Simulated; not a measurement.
## Te (P3_121, 3 atoms in the cell): mode 7 A1 against volume, fitted and tested on a withheld row

The database entry behind the starting cell differs from later determinations by our own check (inner coordinate of an old entry), so it need not match the best structure at ambient conditions.

System: Te (P3_121, 3 atoms in the cell), 3 Te in the cell. From the study “Te (P3_121, 3 atoms in the cell): zone-centre modes under pressure”.

Method: DFT LDA, scalar-relativistic, plane waves, PAW; PAW set soft_1. Settings shared by all rows: cutoff 420 eV. These are harmonic frequencies at zero temperature: anharmonic shifts, linewidths and thermal expansion are left out. Spin-orbit coupling is left out, which can matter for the heavy elements here. The PAW files were made for PBE; the program adapts parts of them to the functional of the run, but their partial waves stay those of PBE, an approximation that was not tested in this session. Only the zone centre was solved, so an instability at another wavevector cannot show here.

Each mode is tracked from rest by its pattern, and modes that stay within 0.3 cm⁻¹ of each other stand once; shape and atoms are relaxed in each cell where symmetry leaves them free; all runs use 12×12×8 k points and Methfessel-Paxton smearing of 0.2 eV.

Results; the value marked ? is withheld:

```tsv
volume (Å³/atom)	mode 7 A1 (cm⁻¹)
28.185	85.04
28.811	?
29.437	92.94
30.064	94.48
30.69	95.62
31.003	96.23
31.316	96.81
31.942	98.42
32.569	100.26
33.195	102.45
```

Q: Fit the rows given and predict the mode 7 A1 at volume = 28.811 Å³/atom.

**Law.** A mode obeys ln ω = const − γ ln V where its Grüneisen parameter γ is constant; over this range γ drifts, so a cubic in u = ln(V/31.003) is fitted. In symbols, ln ω = c0 + c1 u + c2 u² + c3 u³, with mode 7 A1 in cm⁻¹.

**Fit.** Least squares on 9 rows gives c0 = 4.5684, c1 = 0.54463, c2 = -0.097764 and c3 = 82.7843.

```tsv
volume (Å³/atom)	ln ω	computed	fit	computed − fit
28.185	4.4431	85.04	85.112	-0.072
29.437	4.5320	92.94	92.608	0.332
30.064	4.5484	94.48	94.552	-0.072
30.69	4.5604	95.62	95.849	-0.229
31.003	4.5667	96.23	96.390	-0.160
31.316	4.5728	96.81	96.926	-0.116
31.942	4.5892	98.42	98.176	0.244
32.569	4.6078	100.26	99.974	0.286
33.195	4.6294	102.45	102.672	-0.222
```

At u = 0 the slope gives γ = −c1 = -0.545, and γ changes by −2 c2 = 0.196 per unit of ln V.

**Prediction.** At volume = 28.811 Å³/atom, the fit gives ln ω = 4.4953, so the law predicts 89.595 cm⁻¹. The computed value is 90.15 cm⁻¹, 0.555 above the prediction (0.6 % of it). The row lies between fitted rows, so this is an interpolation.

Wall times in the study that this comes from, which may hold more runs than are used here (LDA, Te, 3 atoms, cutoff 420 eV), all on 4 threads of Arm Neoverse V2, shared host:

| run | k-mesh | runs | wall time |
| --- | --- | --- | --- |
| cell relaxation | 9×9×6 | 1 | 28 s |
| cell relaxation | 12×12×8 | 11 | 21 to 39 s each |
| DFPT phonons | 12×12×8 | 10 | 70 to 85 s each |

[Logs are printed without paths, hosts, clocks, repeated set-up lines and the standing remarks that a program may print on its own settings, such as how far it seeks lower states.]

[Hosts, paths, dates, database ids (printed as entryN), source tags and the programs' standing remarks are cut or masked in the printed files.]
